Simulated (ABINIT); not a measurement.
# Quasiparticle renormalisation factor Z near the gap of Li₂PtH₆ from its valence density and ε∞

A GW calculation corrects a Kohn-Sham level by the difference between self-energy and exchange-correlation potential, multiplied by a factor $Z$. The same $Z$ is the share of a state's spectral weight that stays in its main peak. For the cubic complex hydride Li₂PtH₆, built from octahedral PtH₆ units and lithium ions, how large is $Z$ near the gap, if only the valence density and the dielectric constant $\varepsilon_\infty$ are used?

| quantity | symbol | value | unit | origin |
| --- | --- | --- | --- | --- |
| volume of the cell | $V$ | 73.52 | Å³ | from the cell |
| valence electrons in the cell: 2 Li × 1 + 6 H × 1 + 1 Pt × 10 | $N$ | 18 | – | counted from the periodic table |
| origin of the cell | $\text{cell}$ | relaxed in the database | – | structure |
| k-point mesh of the calculation | $\mathbf{k}$ | 4×4×4 | – | setting of the run |
| RPA dielectric constant with local fields on the mesh of the run | $\varepsilon_\infty$ | 4.223 | – | computed [1] |
| Kohn-Sham gap on the mesh | $E_g$ | 2.758 | eV | computed [2] |
| frequency treatment of the reference | $\omega$ | contour deformation | – | setting of the run |

[1] Computed: ABINIT 10.8.3, RPA screening on LDA, plane waves, norm-conserving pseudopotentials.

[2] Computed: ABINIT 10.8.3, G0W0 on LDA, plane waves, norm-conserving pseudopotentials.

Constants: $\hbar^2/2m_0$ = 3.81 eV Å²; $e^2/4\pi\varepsilon_0$ = 14.4 eV Å; $a_B$ = 0.52918 Å.

Below, $e^2$ stands for $e^2/4\pi\varepsilon_0$, and $t_q=\hbar^2q^2/2m_0$ is the recoil energy.

## A student's solution, with one mistake in it

The valence density and the free-electron plasma energy are

$$n=\frac{N}{V}=\frac{18}{73.52\ \text{Å}^3}=0.2448\ \text{Å}^{-3}$$

$$\hbar\omega_p=\sqrt{8\pi n\,e^2\,\frac{\hbar^2}{2m_0}}=\sqrt{8\pi\times0.2448\times14.4\times3.81}\ \text{eV}=18.37\ \text{eV}$$

The Thomas-Fermi wavenumber is

$$q_{TF}=\sqrt{\frac{4(3\pi^2n)^{1/3}}{\pi a_B}}=\sqrt{\frac{4\times7.248^{1/3}}{1.662}}\ \text{Å}^{-1}=2.158\ \text{Å}^{-1}$$

For the static screening I take

$$\varepsilon(q)=1+\left[\frac{1}{\varepsilon_\infty-1}+\frac{q^2}{q_{TF}^2}+\left(\frac{t_q}{\hbar\omega_p}\right)^2\right]^{-1}$$

and for the pole $\tilde\omega_q=\omega_p/\sqrt{1-1/\varepsilon(q)}$. The table lists, at the centres of nine intervals of 0.5 Å⁻¹, the integrand

$$f(q)=\frac{(1-1/\varepsilon)\,\hbar\tilde\omega_q}{2(\hbar\tilde\omega_q+t_q)^2}$$

model screening and integrand at the centres of intervals of 0.5 1/Å (from the model's formulas):

| q (1/Å) | 1/ε | ħω̃ (eV) | recoil (eV) | integrand (1/eV) |
| --- | --- | --- | --- | --- |
| 0.25 | 0.245 | 21.1 | 0.238 | 0.0175 |
| 0.75 | 0.308 | 22.1 | 2.14 | 0.0130 |
| 1.25 | 0.429 | 24.3 | 5.95 | 0.00758 |
| 1.75 | 0.578 | 28.3 | 11.7 | 0.00374 |
| 2.25 | 0.714 | 34.3 | 19.3 | 0.00171 |
| 2.75 | 0.815 | 42.7 | 28.8 | 7.72×10⁻⁴ |
| 3.25 | 0.881 | 53.3 | 40.2 | 3.62×10⁻⁴ |
| 3.75 | 0.922 | 65.8 | 53.6 | 1.80×10⁻⁴ |
| 4.25 | 0.948 | 80.6 | 68.8 | 9.39×10⁻⁵ |

The last column adds up to $\sum f=0.0449\ \text{eV}^{-1}$. Each pole of the self-energy has the weight $v(q)(1-1/\varepsilon)\hbar\tilde\omega_q$, which is twice what $f$ contains, so

$$-\Sigma'=\frac{4e^2}{\pi}\sum f\,\Delta q=\frac{4\times14.4}{\pi}\times0.0449\times0.5=0.412$$

$$Z=\frac{1}{1+0.412}=0.708$$

## Tutor's comment: two poles share the screening

The work is sound down to the sum. The mistake is the weight of the pole. The screened interaction has a pole at $+\tilde\omega_q$ and another at $-\tilde\omega_q$:

$$\frac{\omega_p^2}{\omega^2-\tilde\omega_q^2}=\frac{\omega_p^2}{2\tilde\omega_q}\left[\frac{1}{\omega-\tilde\omega_q}-\frac{1}{\omega+\tilde\omega_q}\right]$$

Each carries $\omega_p^2/2\tilde\omega_q=(1-1/\varepsilon)\tilde\omega_q/2$. The student gave the whole strength to each.

The value 0.708 does not look absurd, so the result alone gives no warning. The static limit does. If energy differences between states are neglected beside $\hbar\tilde\omega_q$, the correlation self-energy must reduce to the Coulomb hole, $-\tfrac12\sum_q v(q)(1-1/\varepsilon)$, plus the screening of the exchange with filled states. The student's weight gives twice the Coulomb hole, and twice the other part as well.

## From the screened interaction to the slope

The propagator of a state with energy $\varepsilon$ has its pole where $\omega=\varepsilon+\Sigma(\omega)$, with the static reference potential absorbed in $\varepsilon$. Expanding $\Sigma$ to first order about this energy gives the pole the weight $Z=1/(1-\Sigma')$. Bare exchange does not depend on energy, so only the correlation part contributes to the slope.

The first approximation is one pole for each wavenumber,

$$\varepsilon^{-1}(q,\omega)-1=\frac{\omega_p^2}{\omega^2-\tilde\omega_q^2}$$

Its numerator satisfies the sum rule for the valence electrons, and its position follows from the static limit. The second is the model $\varepsilon(q)$, an interpolation: its three terms give $\varepsilon_\infty$ at long waves, metallic screening at intermediate $q$ and free recoil at short waves.

Convolution with the propagator puts poles in $\Sigma^c$ at $\varepsilon'+\hbar\tilde\omega_q$ for empty states $\varepsilon'$ and at $\varepsilon'-\hbar\tilde\omega_q$ for filled ones. At a band edge both kinds have a negative slope, with the same denominator $(\hbar\tilde\omega_q+|\varepsilon'-\varepsilon|)^2$.

The third approximation replaces $|\varepsilon'-\varepsilon|$ by $t_q$. The squared matrix elements of $e^{i\mathbf q\cdot\mathbf r}$ then sum to one by closure. With $v(q)=4\pi e^2/q^2$,

$$-\Sigma'=\int\!\frac{d^3q}{(2\pi)^3}\,v(q)\,\frac{(1-1/\varepsilon)\hbar\tilde\omega_q}{2(\hbar\tilde\omega_q+t_q)^2}=\frac{2e^2}{\pi}\int_0^\infty\! f(q)\,dq$$

## The working put right

The first row of the table shows how the integrand is formed:

$$f=\frac{(1-0.245)\times21.1}{2\,(21.1+0.238)^2}\ \text{eV}^{-1}=0.0175\ \text{eV}^{-1}$$

The sum stands, and the slope and $Z$ become

$$-\Sigma'=\frac{2\times14.4}{\pi}\times0.0449\times0.5=0.206$$

$$Z=\frac{1}{1+0.206}=0.829$$

About a sixth of the weight therefore leaves the main peak. To first order in the coupling, the part that comes from filled states $\varepsilon'$ appears below a valence peak as a plasmon satellite, and the part from empty states lies above the gap. The distance of the satellite in the long-wave limit is

$$\hbar\tilde\omega_0=\frac{\hbar\omega_p}{\sqrt{1-1/\varepsilon_\infty}}=\frac{18.37}{\sqrt{1-1/4.223}}\ \text{eV}=21.0\ \text{eV}$$

## Against the full frequency dependence

The reference is a computed one: G₀W₀ on LDA, with the frequency integral done by contour deformation.

| quantity | this estimate | held against | unit | estimate less reference |
| --- | --- | --- | --- | --- |
| Z, against G₀W₀ at the valence-band top | 0.829 | 0.793 (a) | – | +0.036 (+4.5 %) |
| Z, against the conduction-band bottom | 0.829 | 0.815 (a) | – | +0.014 (+1.7 %) |
| slope, against the mean of the two edges | 0.206 | 0.244 (a) | – | −0.0380 (−15.6 %) |

(a) Full calculation, as in [2].

The estimate is too high at both edges. The slope is the stricter test, because the one in $1-\Sigma'$ dilutes its error: a slope about 16 % too small leaves $Z$ only 2 to 5 % too large. The model has a single $Z$ for both edges, since a homogeneous medium does not distinguish the orbitals at the two edges.

The single pole can account for the direction. Suppose the static screening at small $q$ is spread over several poles $\omega_i$ with shares $s_i$. The static limit requires $\sum s_i=1$, the sum rule requires $\sum s_i\omega_i^2=\tilde\omega_q^2$, and the slope is proportional to $\sum s_i/\omega_i$. Because $x^{-1/2}$ is convex in $x=\omega^2$,

$$\sum_i\frac{s_i}{\omega_i}\ \ge\ \frac{1}{\tilde\omega_q}$$

At small $q$ any spread thus raises the slope and lowers $Z$. On the 4×4×4 mesh the Kohn-Sham gap is 2.758 eV and indirect; a run on a denser mesh is left out here. In the full calculation the transitions at small $q$ begin at roughly 4 eV, still far below the pole. If a third of the static screening sat at half the pole energy, with the rest moved up to keep the sum rule, the slope at small $q$ would rise by roughly a quarter. Recoil weakens the effect at larger $q$ and finally reverses it, but there the integrand is small. Such a spread would have the right sign and the right order of size, but the split is assumed, not computed. The full calculation also includes outer core electrons of lithium and platinum, which the density used here leaves out. They do not help to explain the low slope. They add screening at large $q$, but with $\varepsilon_\infty$ held fixed they also raise the mean-square pole energy at small $q$, where most of the integral lies. Counted in $N$, they make the model's slope smaller and take it further from the reference.

The recoil is the other weak point. The slope varies roughly as its inverse fifth root, so a recoil wrong by half would move the slope by about 10 %. The sign is mixed: the sum rule fixes the mean of $\varepsilon'-\varepsilon$ at $t_q$, so the mean of its magnitude is at least as large, which lowers the slope, while the scatter about that mean raises it.

For Li₂PtH₆ the answer is thus $Z\approx0.83$, slightly high against the reference on the 4×4×4 mesh. A quasiparticle correction scaled with it comes out 2 to 5 % larger than one scaled with the reference $Z$. How far $\varepsilon_\infty$ and the reference $Z$ would still change on a denser mesh is not tested here.

## Where the formula holds

- **Energy:** The state must lie within a few eV of the gap. Once an electron or hole can emit a plasmon, the denominators vanish, and the full frequency-dependent self-energy with its lifetime takes over.
- **Temperature:** The thermal energy must be small beside the gap. Lattice vibrations add a renormalisation of their own at energies far below the electronic pole, which electron-phonon theory describes.
- **Size:** The crystal must be many screening lengths across. In films a few atomic layers thick, the screening depends on the surroundings and needs a two-dimensional treatment.
- **Doping:** The material must stay insulating. Free carriers bring a low-energy plasmon and electron-hole pairs, which need their own terms in the screening.
- **Coupling:** The slope must be well below one. When it approaches one, multiple plasmon satellites call for a cumulant expansion, and partly filled narrow shells call for a many-body treatment of the local interaction.

Measured cost of this study's runs, whether or not they are used above (ABINIT, LDA, Li2H6Pt, 9 atoms, cutoff 34 Ha), all on 4 MPI ranks of Arm Neoverse V1, shared host:

| run | k-mesh | bands | screening cutoff | frequencies | wall time |
| --- | --- | --- | --- | --- | --- |
| SCF | 6×6×6 | – | – | – | 22 s |
| states at fixed density | 4×4×4 | 142 | – | – | 2.5 min |
| screening | 4×4×4 | 63 | 4.2 Ha | plasmon pole | 22 s |
| screening | 4×4×4 | 63 | 4.2 Ha | – | 33 s |
| G0W0 self-energy | 4×4×4 | 63 | 4.2 Ha | contour deformation | 8.6 s |

Each time is that of one step. Some steps read the files of earlier runs, which need not all be listed here.

[Starting structures of one or more of these runs were taken from the Materials Project.]
